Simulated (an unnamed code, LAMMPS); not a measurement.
# How settings change the result for liquid Zn38Se23S15 at 1870 K (76 atoms)

One fixed geometry of liquid Zn38Se23S15 at 1870 K (76 atoms) is solved on a ladder of settings. A setting counts as converged where the r.m.s. difference of forces stays under 1 % of the r.m.s. force.

Program: the unnamed code. Level of theory: Kohn-Sham DFT, PBE, PAW (set soft_2), plane waves. Results are calculated unless marked as measured.

## Step 1: The starting structure

The cell holds 76 atoms: 38 Zn, 23 Se and 15 S. Its edges and angles: a = 11.922 Å, b = 11.922 Å, c = 11.922 Å, α = 90.0°, β = 90.0°, γ = 90.0°. 76 atoms (38 Zn, 23 Se, 15 S) placed at random at 4.69 g/cm³, melted at 2500 K for 10 ps at fixed volume with the Stillinger-Weber II-VI potential (Zhou et al., Phys. Rev. B 88, 085309 (2013)). Snapshot at the end of a hold of 5 ps at 1870 K and fixed volume.

What the set-up can't give: The starting topology of bonds comes from the classical model, and needn't be the one that DFT or experiment would give. The Brillouin zone is sampled at Γ only, in a cell whose shortest periodic width is 12 Å.

## Step 2: How the cell was made

A classical potential makes the cell.

This step: classical MD, Stillinger-Weber II-VI potential (Zhou et al., Phys. Rev. B 88, 085309 (2013)) (LAMMPS 22 Jul 2025 - Update 4).

The input, in.lmp:

```
# melt-quench of Zn38Se23S15
units metal
atom_style atomic
boundary p p p
region box block 0 11.9218 0 11.9218 0 11.9218
create_box 3 box
mass 1 65.3800   # Zn
mass 2 78.9710   # Se
mass 3 32.0600   # S
create_atoms 1 random 38 259206 NULL overlap 2.03 maxtry 2000
create_atoms 2 random 23 259213 NULL overlap 2.03 maxtry 2000
create_atoms 3 random 15 259220 NULL overlap 2.03 maxtry 2000
pair_style sw
pair_coeff * * CdTeZnSeHgS0.sw Zn Se S
neigh_modify delay 0 every 1 check yes
thermo_style custom step time temp pe press density
thermo_modify norm yes
timestep 0.001
thermo 100
min_style cg
minimize 1e-4 1e-4 200 2000
reset_timestep 0
velocity all create 2500 259207 mom yes dist gaussian
fix lim all nve/limit 0.05
fix lan all langevin 2500 2500 0.1 259208 zero yes
thermo 500
run 1000 post no
unfix lim
unfix lan
thermo 1666
fix md all nvt temp 2500 2500 0.1
run 10000 post no
unfix md
thermo 1000
fix md all nvt temp 2500 1870 0.1
run 3000 post no
unfix md
compute msd all msd com yes
thermo 1250
fix md all nvt temp 1870 1870 0.1
run 5000 post no
print "== T1870: mean square displacement over the hold $(c_msd[4]:%.2f) A^2"
unfix md
uncompute msd
write_dump all custom T1870.dump id type xs ys zs modify sort id
```

Run with:

```console
lmp -in in.lmp -log none -nocite
```

Numbers of over 12 decimals in the logs are rounded to 6 here.

Log:

```text
LAMMPS (22 Jul 2025 - Update 4)
Created orthogonal box = (0 0 0) to (11.9218 11.9218 11.9218)
Created 38 atoms
Created 23 atoms
Created 15 atoms
   Step          Time           Temp          PotEng         Press         Density
         0   0              0              0.87228655     613186.15      4.6860124
       100   0.1            0             -2.2801611      16846.774      4.6860124
       128   0.128          0             -2.2982593      16914.251      4.6860124
Minimization stats:
  Stopping criterion = energy tolerance
  Energy initial, next-to-last, final =
     0.872286550930809  -2.29805772909553  -2.29825932244022
  Force two-norm initial, final = 139.98394 0.51306013
  Iterations, force evaluations = 128 205
   Step          Time           Temp          PotEng         Press         Density
         0   0              2500          -2.2982593      32192.005      4.6860124
       500   0.5            2679.7341     -1.8941544      36290.592      4.6860124
      1000   1              2650.963      -1.9387632      40395.274      4.6860124
   Step          Time           Temp          PotEng         Press         Density
      1000   1              2650.963      -1.9387632      40395.273      4.6860124
      1666   1.666          2707.7546     -1.9378495      63595.648      4.6860124
      3332   3.332          2371.713      -1.968677       72131.823      4.6860124
      4998   4.998          2535.7999     -1.890942       30208.905      4.6860124
      6664   6.664          2684.4803     -1.9784318      39775.355      4.6860124
      8330   8.33           2193.6109     -1.9621527      28487.353      4.6860124
[... 2 lines left out ...]
   Step          Time           Temp          PotEng         Press         Density
[... 4 lines left out ...]
   Step          Time           Temp          PotEng         Press         Density
[... 2 lines left out ...]
     16250   16.25          1785.9204     -2.063873       15622.748      4.6860124
     17500   17.5           1931.3274     -2.0506868      23700.239      4.6860124
     18750   18.75          1896.0256     -2.1450956      30124.123      4.6860124
     19000   19             1999.8314     -2.1277294      4354.9531      4.6860124
== T1870: mean square displacement over the hold 16.48 A^2
```

## Step 3: Plane-wave single point

This run is the reference for what follows, at a cutoff of 420 eV.

The input, input.yaml:

```yaml
crystal:
  lattice:
    - [11.9218, 0.0, 0.0]
    - [0.0, 11.9218, 0.0]
    - [0.0, 0.0, 11.9218]
  atoms:
    - { symbol: Zn, position: [0.43378, 0.20598, 0.00519] }
    - { symbol: Zn, position: [0.97037, 0.20905, 0.92905] }
    - { symbol: Zn, position: [0.17315, 0.42772, 0.3812] }
    - { symbol: Zn, position: [0.54258, 0.92716, 0.09223] }
    - { symbol: Zn, position: [0.08561, 0.98883, 0.07323] }
    - { symbol: Zn, position: [0.19657, 0.69364, 0.18629] }
    - { symbol: Zn, position: [0.72831, 0.10302, 0.95392] }
    - { symbol: Zn, position: [0.75371, 0.78074, 0.13791] }
    - { symbol: Zn, position: [0.79016, 0.44873, 0.03657] }
    - { symbol: Zn, position: [0.72612, 0.3336, 0.74024] }
    - { symbol: Zn, position: [0.02059, 0.25174, 0.26859] }
    - { symbol: Zn, position: [0.48854, 0.06023, 0.73382] }
    - { symbol: Zn, position: [0.62826, 0.23966, 0.24902] }
    - { symbol: Zn, position: [0.13271, 0.02352, 0.46096] }
    - { symbol: Zn, position: [0.44035, 0.82762, 0.63743] }
    - { symbol: Zn, position: [4.0e-05, 0.81424, 0.24377] }
    - { symbol: Zn, position: [0.43155, 0.47814, 0.84526] }
    - { symbol: Zn, position: [0.70123, 0.60042, 0.66555] }
    - { symbol: Zn, position: [0.45572, 0.39359, 0.50712] }
    - { symbol: Zn, position: [0.26824, 0.20114, 0.2353] }
    - { symbol: Zn, position: [0.02904, 0.65975, 0.9878] }
    - { symbol: Zn, position: [0.37529, 0.04297, 0.44184] }
    - { symbol: Zn, position: [0.79077, 0.7753, 0.45148] }
    - { symbol: Zn, position: [0.06022, 0.96241, 0.83328] }
    - { symbol: Zn, position: [0.75536, 0.49782, 0.41743] }
    - { symbol: Zn, position: [0.19108, 0.12772, 0.94907] }
    - { symbol: Zn, position: [0.23254, 0.26465, 0.71985] }
    - { symbol: Zn, position: [0.86867, 0.89197, 0.95221] }
    - { symbol: Zn, position: [0.03716, 0.25472, 0.55251] }
    - { symbol: Zn, position: [0.94698, 0.76796, 0.68314] }
    - { symbol: Zn, position: [0.79235, 0.10382, 0.63276] }
    - { symbol: Zn, position: [0.5004, 0.82601, 0.30112] }
    - { symbol: Zn, position: [0.95482, 0.49283, 0.70743] }
    - { symbol: Zn, position: [0.3505, 0.79386, 0.93799] }
    - { symbol: Zn, position: [0.18959, 0.7739, 0.43355] }
    - { symbol: Zn, position: [0.6789, 0.90004, 0.7991] }
    - { symbol: Zn, position: [0.21664, 0.61531, 0.7543] }
    - { symbol: Zn, position: [0.42886, 0.53806, 0.18505] }
    - { symbol: Se, position: [0.83495, 0.3236, 0.56756] }
    - { symbol: Se, position: [0.21875, 0.93647, 0.2849] }
    - { symbol: Se, position: [0.12806, 0.48022, 0.91797] }
    - { symbol: Se, position: [0.22475, 0.45477, 0.18133] }
    - { symbol: Se, position: [0.92922, 0.93395, 0.40384] }
    - { symbol: Se, position: [0.21131, 0.96309, 0.67685] }
    - { symbol: Se, position: [0.04164, 0.62061, 0.38108] }
    - { symbol: Se, position: [0.66518, 0.02822, 0.47842] }
    - { symbol: Se, position: [0.61407, 0.76831, 0.94783] }
    - { symbol: Se, position: [0.55774, 0.44032, 0.32239] }
    - { symbol: Se, position: [0.67731, 0.70511, 0.32656] }
    - { symbol: Se, position: [0.39347, 0.01346, 0.94925] }
    - { symbol: Se, position: [0.55377, 0.52232, 0.00771] }
    - { symbol: Se, position: [0.4683, 0.07296, 0.26859] }
    - { symbol: Se, position: [0.31418, 0.54279, 0.53167] }
    - { symbol: Se, position: [0.86257, 0.66022, 0.83537] }
    - { symbol: Se, position: [0.88094, 0.00063, 0.13939] }
    - { symbol: Se, position: [0.39128, 0.74224, 0.16226] }
    - { symbol: Se, position: [0.39883, 0.67732, 0.78524] }
    - { symbol: Se, position: [0.89481, 0.59988, 0.14212] }
    - { symbol: Se, position: [0.81716, 0.18396, 0.32964] }
    - { symbol: Se, position: [0.4017, 0.18423, 0.58055] }
    - { symbol: Se, position: [0.62766, 0.27277, 0.04659] }
    - { symbol: S, position: [0.651, 0.82384, 0.60427] }
    - { symbol: S, position: [0.87513, 0.9572, 0.74378] }
    - { symbol: S, position: [0.39126, 0.76784, 0.45822] }
    - { symbol: S, position: [0.57065, 0.44263, 0.69462] }
    - { symbol: S, position: [0.11382, 0.27818, 0.09973] }
    - { symbol: S, position: [0.15617, 0.19633, 0.4089] }
    - { symbol: S, position: [0.87593, 0.37, 0.87178] }
    - { symbol: S, position: [0.93093, 0.43749, 0.2829] }
    - { symbol: S, position: [0.16903, 0.80889, 0.97878] }
    - { symbol: S, position: [0.13104, 0.74249, 0.61955] }
    - { symbol: S, position: [0.06427, 0.15021, 0.74069] }
    - { symbol: S, position: [0.88091, 0.63052, 0.52706] }
    - { symbol: S, position: [0.13137, 0.43939, 0.63706] }
    - { symbol: S, position: [0.65486, 0.14521, 0.7688] }
    - { symbol: S, position: [0.30841, 0.3141, 0.90525] }
kpoints:
  mp_grid: { grid: [1, 1, 1] }
hamiltonian:
  xc: pbe
scf:
  occupations: { method: gaussian, width: 0.025 }
output:
  forces: true
  stress: true
  populations: intrinsic
  dos:
    method: { smearing: { sigma: 0.1 } }
    de: 0.1
    projected: { site_lists: { S: [S], Se: [Se], Zn: [Zn] } }
  eigenvalues: true
  write_density: true
  write_potential: true
  volumetric_format: npy
  elf: true
```

Run with:

```console
dft run input.yaml --threads 4 --pin off --max-ram 15872MiB --backend cpu --events-out ev --progress --plain --runs-dir out
```

Log:

```text
Engine: dft, aarch64-unknown-linux-gnu
Pseudopotentials: kind: paw
Pseudopotential: Zn, paw, valence charge 12, recommended cutoff 420 eV (normal), Zn.paw
Pseudopotential: Se, paw, valence charge 16, recommended cutoff 420 eV (normal), Se.paw
Pseudopotential: S, paw, valence charge 6, recommended cutoff 420 eV (normal), S.paw
[... 5 lines on functional and potentials left out ...]
Crystal: 76 atoms, lattice volume = 1694.437 Å³
Basis set: ecut = 420 eV, 33059 PW (Γ), exchange–correlation on 160×160×160 points (8 copies of the dense FFT grid, shifted against one another)
Bands: 549, of which v1, the nominal top of the filled ones, is band 457 counted from 1 (456 counted from 0)
Symmetry: 1 space group operations
Space group: P1 (ITA 1), of the structure as read, at distance tolerance 1.2e-4 Å
k-points: 1
[... 7 lines on functional and potentials left out ...]
Initial density: superposition of atomic densities (neutral atoms: chi_scale 0, normalization atom), corrected by the library's trained network
Initial wavefunctions: pseudopotential atomic-orbital guess
Functional: x = pbe(κ = 0.804, μ = 0.219515), c = pbe(β = 0.066725)
SCF iter   1: F=—  HF=-265453.720210 eV  |F-HF|=—  |Δ(HF+E_count)|=         —  Δρ=4.67e-3  dr2=1.36e0  ethr=1.77e-3  ⟨swp⟩=6.0  Hψ=2194  notcnv=0  defer=15
preconditioner: auto → Resta (q_TF=auto, 2.462 Å⁻¹)  ε∞=6.8  [insulator: Δε(μ)=0.097 eV  Ē_g=9.802 eV  σ=0.025 eV  W_gap=0.99  n_scr=436 (ndim 8)  ℏωp=23.6 eV  f_vac=0.051  D(μ)=2.06/eV (n_scr^D=0)  ε∞_Penn≈6.8]
SCF iter   2: F=—  HF=-265453.637540 eV  |F-HF|=—  |Δ(HF+E_count)|=   8.27e-2  Δρ=4.78e-3  dr2=1.43e0  ethr=1.49e-4  ⟨swp⟩=2.0  Hψ=637  notcnv=0  defer=86
preconditioner: auto → LDOS  [insulator: Δε(μ)=0.024 eV  Ē_g=9.805 eV  σ=0.025 eV  W_gap=0.51  n_scr=436 (ndim 8)  ℏωp=23.6 eV  f_vac=0.051  D(μ)=76.04/eV (n_scr^D=690)  ε∞_Penn≈6.8  β→1.0]
SCF iter   3: F=—  HF=-265453.586028 eV  |F-HF|=—  |Δ(HF+E_count)|=   5.15e-2  Δρ=2.07e-3  dr2=2.46e-1  ethr=1.49e-4  ⟨swp⟩=2.0  Hψ=532  notcnv=0  defer=86
SCF iter   4: F=—  HF=-265453.565589 eV  |F-HF|=—  |Δ(HF+E_count)|=   2.04e-2  Δρ=9.21e-4  dr2=2.39e-2  ethr=2.69e-5  ⟨swp⟩=2.0  Hψ=776  notcnv=0  defer=86
SCF iter   5: F=—  HF=-265453.564059 eV  |F-HF|=—  |Δ(HF+E_count)|=   1.53e-3  Δρ=6.20e-4  dr2=1.07e-2  ethr=2.61e-6  ⟨swp⟩=2.0  Hψ=772  notcnv=0  defer=86
SCF iter   6: F=—  HF=-265453.561782 eV  |F-HF|=—  |Δ(HF+E_count)|=   2.28e-3  Δρ=1.80e-4  dr2=1.68e-3  ethr=1.17e-6  ⟨swp⟩=2.0  Hψ=766  notcnv=0  defer=86
SCF iter   7: F=—  HF=-265453.561691 eV  |F-HF|=—  |Δ(HF+E_count)|=   9.09e-5  Δρ=1.19e-4  dr2=7.61e-4  ethr=1.84e-7  ⟨swp⟩=2.0  Hψ=530  notcnv=0  defer=86
SCF iter   8: F=—  HF=-265453.561629 eV  |F-HF|=—  |Δ(HF+E_count)|=   6.19e-5  Δρ=7.27e-5  dr2=2.10e-4  ethr=8.32e-8  ⟨swp⟩=2.0  Hψ=743  notcnv=0  defer=86
SCF iter   9: F=—  HF=-265453.561593 eV  |F-HF|=—  |Δ(HF+E_count)|=   3.63e-5  Δρ=5.02e-5  dr2=8.60e-5  ethr=2.30e-8  ⟨swp⟩=2.0  Hψ=768  notcnv=0  defer=86
SCF iter  10: F=—  HF=-265453.561448 eV  |F-HF|=—  |Δ(HF+E_count)|=   1.45e-4  Δρ=2.36e-5  dr2=2.55e-5  ethr=9.41e-9  ⟨swp⟩=2.0  Hψ=848  notcnv=0  defer=86
SCF iter  11: F=—  HF=-265453.561446 eV  |F-HF|=—  |Δ(HF+E_count)|=   2.32e-6  Δρ=1.24e-5  dr2=6.77e-6  ethr=2.79e-9  ⟨swp⟩=2.0  Hψ=743  notcnv=0  defer=86
SCF iter  12: F=—  HF=-265453.561446 eV  |F-HF|=—  |Δ(HF+E_count)|=   4.37e-7  Δρ=9.26e-6  dr2=3.00e-6  ethr=7.41e-10  ⟨swp⟩=2.0  Hψ=765  notcnv=0  defer=86
SCF iter  13: F=—  HF=-265453.561445 eV  |F-HF|=—  |Δ(HF+E_count)|=   4.12e-7  Δρ=4.77e-6  dr2=8.89e-7  ethr=3.28e-10  ⟨swp⟩=2.0  Hψ=765  notcnv=0  defer=86
SCF iter  14: F=—  HF=-265453.561445 eV  |F-HF|=—  |Δ(HF+E_count)|=   5.80e-8  Δρ=3.05e-6  dr2=3.62e-7  ethr=9.72e-11  ⟨swp⟩=2.0  Hψ=763  notcnv=0  defer=86
SCF iter  15: F=—  HF=-265453.561445 eV  |F-HF|=—  |Δ(HF+E_count)|=   2.92e-8  Δρ=2.04e-6  dr2=1.35e-7  ethr=3.96e-11  ⟨swp⟩=2.0  Hψ=768  notcnv=0  defer=86
SCF iter  16: F=-265453.561445 eV  HF=-265453.561445 eV  |F-HF|=3.86e-8  |Δ(HF+E_count)|=   1.49e-8  Δρ=1.10e-6  dr2=4.92e-8  ethr=1.09e-11  ⟨swp⟩=13.0  Hψ=3958  notcnv=0
SCF 1 converged in 16 iterations: F = -265453.561445 eV  dr2 = 4.92e-8
  greatest PAW one-centre occupation: 1.000 electrons in one spin orbital (limit 2), on the Se atom at site 44 (counted from 0), in its partial waves of l = 2
SCF converged after 16 iterations
Free energy (F): -265453.561445 eV
Harris-Foulkes:  -265453.561445 eV  (|F-HF|=3.86e-8)
Internal energy: -265453.541054 eV  (E = F + TS)
E sigma→0 (E₀):  -265453.551249 eV
Entropy (-TS):   -0.020391 eV (-0.268 meV/atom)
Fermi energy:    6.932046 eV
--- Per-component energies (eV) ---
  E_band       = -8993.875229
  E_kinetic    = 9225.545218
  E_local      = -134024.013739  (includes V_loc(G=0)·N_el)
  E_nonlocal   = 10103.047391
  E_hartree    = 60682.134291
  E_xc         = -9006.762671
  E_vxc        = -5462.934620  (∫ρ·V_xc dr)
  E_paw        = -122465.580547  (= ΣΔE_a)
  E_vpaw       = -10199.755213  (= ΣTr[D̂ρ^β])
  E_aug_tail   = -0.027270  (compensation charges beyond the density's cutoff)
  E_ewald      = -79967.883726
  E_smearing   = -0.020391  (= −TS)
  E_closure    = -0.000000  (closes the sum)
  Σ components = -265453.561445   (vs F -265453.561445, Δ=0.00e0)
--- Forces (eV/Å), atoms counted from 1 ---
  atom   1  Zn     0.51416857     0.37076854    -0.17492628
  atom   2  Zn     0.27812272     0.24871911     0.04138983
  atom   3  Zn     0.28563757     1.16344466     0.30967347
  atom   4  Zn    -0.34318737    -0.27189233    -0.18316785
  atom   5  Zn     0.05233088    -0.30446599    -0.24167470
  atom   6  Zn    -0.77494831    -0.29140476     0.27614007
  atom   7  Zn     0.05114982     0.59473927     0.47893207
  atom   8  Zn     0.17208325    -0.63449107     0.05098912
  atom   9  Zn    -0.22805039     0.35836394    -0.31450242
  atom  10  Zn    -0.07538814     0.08447938     0.57293638
  atom  11  Zn    -1.14390762     0.26406037    -0.11015045
  atom  12  Zn    -0.66657358    -0.43787850    -0.20308642
  atom  13  Zn     0.13228255     0.06919523     0.34548991
  atom  14  Zn    -0.76160658    -2.22797883     0.46721002
[...]
atom  75  S      0.44150641    -0.17446994     0.93886294
  atom  76  S      0.50722429    -0.25520333    -0.63216023
  max |Σ_I F_I| component: 7.49e-5 eV/Å
--- Stress (GPa, compression-positive) ---
       -2.110175      -0.322627       0.082634
       -0.322627      -1.396089       0.996687
        0.082634       0.996687      -1.430983
  P = ⅓ Tr σ = -1.6457 GPa (-16.457 kbar)
--- Band table (eV) ---
  k-point 0: bands = ["-41.3352", "-41.3252", "-41.2966", "-41.2523", [... 533 levels ...], "12.3675", "12.3733", "12.4061", "12.4605", "12.5110", "12.5745", "12.6099", "12.6623", "12.6830", "12.7325", "12.7468", "12.8535"]
--- intrinsic populations: 76 sites ---
  site symbol       q [e]
     0     Zn     10.9026
     1     Zn     11.1350
     2     Zn     10.9181
[...]
75      S      7.1584
  spilling = -0.000000 (of n_electrons = 914.000000)
```

It took 63 s on 4 threads of Arm Neoverse V1, shared host; peak memory 2.7 GiB.

Reading the cycles: dr2 is the Hartree energy of the density residual (eV), the measure of convergence; HF is the Harris–Foulkes estimate of the energy, which meets the free energy F at convergence.

The run gave:

* free energy: -265453.5614 eV
* free energy per atom: -3492.8100 eV/atom
* SCF cycles: 16
* pressure: -1.646 GPa
* r.m.s. force component: 0.6652 eV/Å
* longest force: 2.946 eV/Å
* Fermi energy: 6.932 eV
* levels partly filled by over 2 per cent: 2

The r.m.s. force component of 0.67 eV/Å and the pressure of -1.6 GPa set the scale for the differences below.

## Step 4: Cutoff 200 eV

A lower cutoff means fewer plane waves; the question is what that does to the forces. It goes from 420 to 200 eV.

input.yaml: that of step 3 with these lines changed.

```diff
@@ -22,5 +22,3 @@
   eigenvalues: true
-  write_density: true
-  write_potential: true
-  volumetric_format: npy
-  elf: true
+basis:
+  ecutwfc: "200 eV"
```

Log:

```text
Warning: basis.ecutwfc = 200 eV is below the records' recommended 420 eV, and the density's cutoff is lower with it unless basis.ecutrho_ratio is high enough to keep the records' density cutoff: compare with a run at a higher cutoff
[...]
Crystal: 76 atoms, lattice volume = 1694.437 Å³
Basis set: ecut = 200 eV, 10827 PW (Γ), exchange–correlation on 120×120×120 points (8 copies of the dense FFT grid, shifted against one another)
Bands: 549, of which v1, the nominal top of the filled ones, is band 457 counted from 1 (456 counted from 0)
Symmetry: 1 space group operations
[...]
k-points: 1
[...]
SCF iter   1: F=—  HF=-265201.890167 eV  |F-HF|=—  |Δ(HF+E_count)|=         —  Δρ=6.01e-2  dr2=3.01e1  ethr=1.77e-3  ⟨swp⟩=5.0  Hψ=1734  notcnv=0  defer=59
[...]
SCF iter  17: F=-265129.054695 eV  HF=-265129.054695 eV  |F-HF|=2.44e-8  |Δ(HF+E_count)|=   1.38e-8  Δρ=7.69e-7  dr2=3.19e-8  ethr=1.09e-11  ⟨swp⟩=9.0  Hψ=1991  notcnv=0
SCF 1 converged in 17 iterations: F = -265129.054695 eV  dr2 = 3.19e-8
[...]
SCF converged after 17 iterations
Free energy (F): -265129.054695 eV
[...]
Internal energy: -265129.034124 eV  (E = F + TS)
E sigma→0 (E₀):  -265129.044409 eV
Entropy (-TS):   -0.020571 eV (-0.271 meV/atom)
Fermi energy:    6.799756 eV
[...]
--- Forces (eV/Å), atoms counted from 1 ---
  atom   1  Zn     0.73251245     0.34724408    -0.16965132
  atom   2  Zn     0.40102466     0.31276837     0.08180257
  atom   3  Zn     0.39613050     1.31472458     0.35200507
  atom   4  Zn    -0.41865873    -0.10415910    -0.07687850
  atom   5  Zn     0.23546262    -0.07194907    -0.37469814
  atom   6  Zn    -0.62718119    -0.44865690     0.20291301
  atom   7  Zn    -0.13532811     0.74295949     0.46873792
  atom   8  Zn     0.14531224    -0.72795334     0.06011157
  atom   9  Zn    -0.20141296     0.30207888    -0.29988203
  atom  10  Zn    -0.10383733     0.11323589     0.67452155
  atom  11  Zn    -1.30699698     0.16931287    -0.13085198
  atom  12  Zn    -0.80093734    -0.27360626    -0.20074654
  atom  13  Zn     0.17463675     0.02452933     0.26986586
  atom  14  Zn    -0.82452164    -2.35035512     0.50488468
[...]
atom  75  S      0.50304655    -0.11933168     0.95777875
  atom  76  S      0.48490188    -0.22633928    -0.68740696
  max |Σ_I F_I| component: 8.97e-5 eV/Å
--- Stress (GPa, compression-positive) ---
       -0.716614      -0.358306       0.188506
       -0.358306      -0.136918       1.095256
        0.188506       1.095257      -0.287578
  P = ⅓ Tr σ = -0.3804 GPa (-3.804 kbar)
--- Band table (eV) ---
[...]
--- intrinsic populations: 76 sites ---
  site symbol       q [e]
     0     Zn     10.8987
     1     Zn     11.1235
     2     Zn     10.9159
[...]
75      S      7.1538
  spilling = 0.000000 (of n_electrons = 914.000000)
```

Run time: 27 s. Hardware: 4 threads; peak memory 1.2 GiB.

The program notes that the cutoff lies under the one recommended for these potentials.

Forces differ from the reference by 88 meV/Å r.m.s., 13 % of their size, far over a tolerance of 1 %; the energy by +4270 meV/atom and the pressure by +1.3 GPa. The setting is coarser than the default on purpose.

(Continued in part 2 of 3.)

[Logs are printed without paths, hosts, clocks, repeated set-up lines and the standing remarks that a program may print on its own settings, such as how far it seeks lower states.]

[Hosts, paths, dates, database ids (printed as entryN), source tags and the programs' standing remarks are cut or masked in the printed files.]
